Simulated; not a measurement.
# Ionisation potential and electron affinity of Bi2Te2Se (layers cut from the bulk crystal)

Aim: where the band edges of Bi2Te2Se (layers cut from the bulk crystal) lie below the vacuum, level by level.

Program: an electronic-structure code. Level of theory: density functionals and G0W0, plane waves, PAW, Coulomb interaction cut off across the vacuum. Results are calculated unless marked as measured.

Most raw output is cut from this account.

## Step 1: The structure

The cell holds 5 atoms: 2 Te, 2 Bi and 1 Se. Its edges and angles: a = 4.271 Å, b = 4.271 Å, c = 37.700 Å, α = 90.0°, β = 90.0°, γ = 120.0°. It derives from Bi2Te2Se. Vacuum lies along c.

The structure was relaxed with PBE-D3(BJ). The runs that relaxed it are not among those shown. Spin-orbit coupling is left out unless a step names it. The Coulomb interaction is cut off across the vacuum.

## Step 2: PBE, 6×6×1 mesh

The cheap functional maps the bands first; the places of the edges decide which points the dearer methods must see.

This step: DFT, PBE, plane waves, PAW; PAW set soft_1.

The input, input.yaml:

```yaml
crystal:
  lattice:
    - [4.2708681807, 0.0, 0.0]
    - [-2.1354340904, 3.6986803407, 0.0]
    - [0.0, 0.0, 37.7]
  atoms:
    - { symbol: Te, position: [0.2195947973, 0.4391895927, 0.4036221036] }
    - { symbol: Bi, position: [0.5529281307, 0.1058562593, 0.4509186081] }
    - { symbol: Se, position: [0.886261464, 0.772522926, 0.5] }
    - { symbol: Bi, position: [0.2195947973, 0.4391895927, 0.5490813919] }
    - { symbol: Te, position: [0.5529281307, 0.1058562593, 0.5963778964] }
  periodic: [true, true, false]
kpoints:
  mp_grid: { grid: [6, 6, 1] }
  band_path:
    path:
      - [0, 0, 0]
      - [0.5, 0, 0]
      - [0.3333333333333, 0.3333333333333, 0]
      - [0, 0, 0]
    npoints: 10
hamiltonian:
  xc: pbe
  pseudopotentials: { kind: paw, paw: { folder: soft_1 } }
scf:
  occupations: { method: fermi_dirac, width: 0.02 }
  n_extra_bands: 5
output:
  eigenvalues: true
  write_density: true
  write_potential: true
  elf: true
  volumetric_format: npy
```

Started as:

```sh
> dft run input.yaml --threads 4 --pin off --max-ram 17510MiB --backend cpu --events-out ev --progress --plain --runs-dir out
```

The job ended after 5.7 s (4 threads of Intel Xeon 6975P-C (Granite Rapids), shared host; peak memory 1.1 GiB).

Numbers from this step:

```
filled bands                    : 39
gap                             : 0.9327 eV
valence top at                  : k = (0.067, 0.067, 0.000)
conduction bottom at            : Γ
least direct gap                : 1.250 eV
cell height                     : 37.7 Å
thickness between outer atoms   : 7.267 Å
ionisation potential (top face) : 5.377 eV
electron affinity (top face)    : 4.444 eV
```

The gap is indirect, with the least direct gap 0.32 eV higher.

Table of planar mean of the electrostatic potential energy by height above the sheet's middle:

height above the sheet's middle (Å), planar mean of the electrostatic potential energy (eV) and a bar from the least value:
```
     -7.5        0.0 ##############################
     -7.0        0.0 ##############################
     -6.5        0.0 ##############################
     -6.0       -0.1 ##############################
     -5.5       -0.3 #############################
     -5.0       -1.0 ############################
     -4.5       -4.3 #####################
     -4.0       -8.1 ############
     -3.5       -8.3 ############
     -3.0       -9.2 #########
     -2.5      -10.0 ########
     -2.0      -13.5 
     -1.5      -12.1 ###
     -1.0       -7.1 ##############
     -0.5       -6.2 ################
      0.0       -5.3 ##################
      0.5       -6.2 ################
      1.0       -7.1 ##############
      1.5      -12.1 ###
      2.0      -13.5 
      2.5      -10.0 ########
      3.0       -9.2 #########
      3.5       -8.3 ############
      4.0       -8.1 ############
      4.5       -4.3 #####################
      5.0       -1.0 ############################
      5.5       -0.3 #############################
      6.0       -0.1 ##############################
      6.5        0.0 ##############################
      7.0        0.0 ##############################
      7.5        0.0 ##############################
```

## Step 3: HSE06, 3×3×1 mesh

HSE06 mixes in a quarter of exact exchange at short range. Exchange couples all pairs of k points, which makes a full band path dear, so levels are read on the mesh and at chosen points.

This step: DFT, HSE06, plane waves, PAW; PAW set soft_1.

The input, input.yaml:

```yaml
crystal:
  lattice:
    - [4.2708681807, 0.0, 0.0]
    - [-2.1354340904, 3.6986803407, 0.0]
    - [0.0, 0.0, 37.7]
  atoms:
    - { symbol: Te, position: [0.2195947973, 0.4391895927, 0.4036221036] }
    - { symbol: Bi, position: [0.5529281307, 0.1058562593, 0.4509186081] }
    - { symbol: Se, position: [0.886261464, 0.772522926, 0.5] }
    - { symbol: Bi, position: [0.2195947973, 0.4391895927, 0.5490813919] }
    - { symbol: Te, position: [0.5529281307, 0.1058562593, 0.5963778964] }
  periodic: [true, true, false]
kpoints:
  mp_grid: { grid: [3, 3, 1] }
  band_path:
    path:
      - [0.0, 0.0, 0.0]
      - [0.5, 0.0, 0.0]
      - [0.3333333333, 0.3333333333, 0.0]
      - [0.0666666667, 0.0666666667, 0.0]
      - [0.05, 0.0, 0.0]
    npoints: 1
hamiltonian:
  xc: hse06
  pseudopotentials: { kind: paw, paw: { folder: soft_1 } }
scf:
  occupations: { method: fixed }
  n_extra_bands: 5
  convergence: { dr2_threshold: 1.0e-10 }
output:
  eigenvalues: true
```

The job ended after 80 s (4 threads; peak memory 5.1 GiB; 4.8 min of CPU time).

This step gave:

- gap: 1.425 eV
- valence top at: k = (0.067, 0.067, 0.000)
- conduction bottom at: Γ
- least direct gap: 1.721 eV
- cell height: 37.7 Å
- thickness between outer atoms: 7.267 Å
- ionisation potential (top face): 5.758 eV
- electron affinity (top face): 4.333 eV
- exact-exchange fraction: 0.25

The gap stands +0.49 eV against PBE.

## Step 4: PBE0, 3×3×1 mesh

PBE0 keeps its quarter of exact exchange at all distances, which suits crystals with ε∞ near 4 best.

This step: DFT, PBE0, plane waves, PAW; PAW set soft_1.

input.yaml, as its differences from that of step 3:

```diff
@@ -23,3 +23,3 @@
 hamiltonian:
-  xc: hse06
+  xc: pbe0
   pseudopotentials: { kind: paw, paw: { folder: soft_1 } }
@@ -28,3 +28,2 @@
   n_extra_bands: 5
-  convergence: { dr2_threshold: 1.0e-10 }
 output:
```

It took 77 s on 4 threads; peak memory 5.1 GiB.

This step gave:

```yaml
gap: 1.961 eV
valence_top_at: k = (0.067, 0.067, 0.000)
conduction_bottom_at: Γ
least_direct_gap: 2.292 eV
ionisation_potential_top_face: 5.993 eV
electron_affinity_top_face: 4.032 eV
```

The gap stands +1.03 eV against PBE.

## Step 5: G0W0@PBE, 155 bands, 6×6×1 mesh

Now the one-shot GW correction: screening in the RPA, then the self-energy of the levels asked for. This step takes PAW set soft_1 files.

This step: G0W0 on PBE, plane waves, PAW; PAW set soft_1.

input.yaml, as its differences from that of step 4:

```diff
@@ -13,13 +13,5 @@
 kpoints:
-  mp_grid: { grid: [3, 3, 1] }
-  band_path:
-    path:
-      - [0.0, 0.0, 0.0]
-      - [0.5, 0.0, 0.0]
-      - [0.3333333333, 0.3333333333, 0.0]
-      - [0.0666666667, 0.0666666667, 0.0]
-      - [0.05, 0.0, 0.0]
-    npoints: 1
+  mp_grid: { grid: [6, 6, 1] }
 hamiltonian:
-  xc: pbe0
+  xc: pbe
   pseudopotentials: { kind: paw, paw: { folder: soft_1 } }
@@ -27,4 +19,7 @@
   occupations: { method: fixed }
-  n_extra_bands: 5
-output:
-  eigenvalues: true
+gw:
+  n_empty_bands: 116
+  ecut_chi: 19.5
+  qp_bands: [v2, c2]
+  qp_kpoints: band_edges
+  screening: { model: contour_deformation }
```

The job ended after 42 s (4 threads; peak memory 1.5 GiB; 2.6 min of CPU time).

Numbers from this step:

- bands summed: 155
- plane waves in the screening matrix: 129
- G0W0 gap on the mesh: 1.454 eV
- k of the valence top: 0, 0.1667, 0
- k of the conduction bottom: 0, 0, 0
- starting gap on the mesh: 1.111 eV
- least direct G0W0 gap on the computed points: 1.653 eV

The gap on the mesh goes from 1.11 eV to 1.45 eV, a correction of +0.34 eV. Between the two edge states, bare exchange in place of the xc potential would open the gap by 4.40 eV, and correlation takes back 4.05 eV. The start differs from the 0.93 eV found before because this mesh misses an edge.

## Step 6: G0W0@PBE, 368 bands, 6×6×1 mesh

Another rung: the empty bands reach about as high as the screening cutoff, so the two stay in balance.

input.yaml, as its differences from that of step 5:

```diff
@@ -20,4 +20,4 @@
 gw:
-  n_empty_bands: 116
-  ecut_chi: 19.5
+  n_empty_bands: 329
+  ecut_chi: 39.0
   qp_bands: [v2, c2]
```

Run time: 93 s. Hardware: 4 threads; peak memory 3.2 GiB.

This step gave:

```
bands summed                                 : 368
plane waves in the screening matrix          : 327
G0W0 gap on the mesh                         : 1.490 eV
k of the valence top                         : 0, 0.1667, 0
k of the conduction bottom                   : 0, 0, 0
starting gap on the mesh                     : 1.111 eV
least direct G0W0 gap on the computed points : 1.686 eV
```

Against the run with 6×6×1 mesh, 116 empty bands, screening to 19.5 eV, PAW set soft_1 files, the gap moves by +0.04 eV.

## Step 7: G0W0@PBE, 747 bands, 6×6×1 mesh

input.yaml, as its differences from that of step 6:

```diff
@@ -19,5 +19,6 @@
   occupations: { method: fixed }
+  convergence: { dr2_threshold: 1.0e-10 }
 gw:
-  n_empty_bands: 329
-  ecut_chi: 39.0
+  n_empty_bands: 708
+  ecut_chi: 65.0
   qp_bands: [v2, c2]
```

Wall time 5.5 min (4 threads); peak memory 6.8 GiB.

Numbers from this step:

```yaml
bands_summed: 747
plane_waves_in_the_screening_matrix: 703
g0w0_gap_on_the_mesh: 1.562 eV
k_of_the_valence_top: 0, 0.1667, 0
k_of_the_conduction_bottom: 0, 0, 0
starting_gap_on_the_mesh: 1.111 eV
least_direct_g0w0_gap_on_the_computed_points: 1.769 eV
```

Against the run with 6×6×1 mesh, 329 empty bands, screening to 39 eV, PAW set soft_1 files, the gap moves by +0.07 eV.

## Step 8: G0W0@PBE, 1340 bands, 6×6×1 mesh

input.yaml, as its differences from that of step 7:

```diff
@@ -19,6 +19,5 @@
   occupations: { method: fixed }
-  convergence: { dr2_threshold: 1.0e-10 }
 gw:
-  n_empty_bands: 708
-  ecut_chi: 65.0
+  n_empty_bands: 1301
+  ecut_chi: 97.5
   qp_bands: [v2, c2]
```

Elapsed: 22 min, on 4 threads; peak memory 12 GiB; 85 min of CPU time.

Numbers from this step:

* bands summed: 1340
* plane waves in the screening matrix: 1291
* G0W0 gap on the mesh: 1.594 eV
* k of the valence top: 0, 0.1667, 0
* k of the conduction bottom: 0, 0, 0
* starting gap on the mesh: 1.111 eV
* least direct G0W0 gap on the computed points: 1.796 eV

Against the run with 6×6×1 mesh, 708 empty bands, screening to 65 eV, PAW set soft_1 files, the gap moves by +0.03 eV.

## Step 9: Edges on one scale

Energies in eV below the vacuum level of the top face. Times are wall times on 4 threads of Intel Xeon 6975P-C (Granite Rapids), shared host, good to a factor of about two.

```
               level   mesh  ionisation potential  electron affinity  difference     time
                 PBE  6×6×1                  5.38               4.44        0.93    5.7 s
               HSE06  3×3×1                  5.76               4.33        1.42     80 s
                PBE0  3×3×1                  5.99               4.03        1.96     77 s
 G0W0@PBE, 155 bands  6×6×1                  5.24               3.79        1.45     42 s
 G0W0@PBE, 368 bands  6×6×1                  5.53               4.04        1.49     93 s
 G0W0@PBE, 747 bands  6×6×1                  5.78               4.22        1.56  5.5 min
G0W0@PBE, 1340 bands  6×6×1                  5.95               4.36        1.59   22 min
```

## Step 10: Summary of results

| Property | Result |
| --- | --- |
| PBE | IP 5.38 eV, EA 4.44 eV |
| HSE06 | IP 5.76 eV, EA 4.33 eV |
| PBE0 | IP 5.99 eV, EA 4.03 eV |
| G0W0@PBE, 1340 bands (short of the band limit) | IP 5.95 eV, EA 4.36 eV |
| estimated G0W0 limit | IP 6.17 eV, EA 4.54 eV |
| known limits | not at the basis limit; coarse mesh for a sheet; no spin-orbit coupling |

In words: From 155 to 1340 bands the ionisation potential grows by +0.71 eV while the gap changes by +0.14 eV. A line in one over the bands estimates limits of 6.17 eV and 4.54 eV; the pair below gives 6.02 eV for the first, so the estimate is still climbing and is likely low. The 6×6×1 mesh misses a band edge: over a band path and the mesh of a run apart the PBE gap is 0.93 eV, so the G0W0 gap over the zone may lie about 0.18 eV below its value on the mesh. Absolute G0W0 levels, the valence edge above all, usually converge more slowly with bands than the gap, and all values hold for this one mesh. Where an edge is built on 6p states of lead, bismuth or thallium, scalar-relativistic gaps usually stand too wide, by a few tenths to over one eV. The mesh in the plane is coarse for a sheet; gap and any exciton binding can still move on denser ones. The many-body steps are scalar-relativistic: spin-orbit coupling is not in them.

[Paths, hosts, dates, memory and timing lines, banners, echoed tables and standing remarks are left out of the program output.]

[Logs are printed without paths, hosts, clocks, repeated set-up lines and the standing remarks that a program may print on its own settings, such as how far it seeks lower states.]

[Runs of the session that timed out or met a known fault of the program may be left out.]

[Cells called generated may have been cut or substituted from an entry of the Crystallography Open Database or the Materials Project.]

[Hosts, paths, dates, database ids (printed as entryN), source tags and the programs' standing remarks are cut or masked in the printed files.]
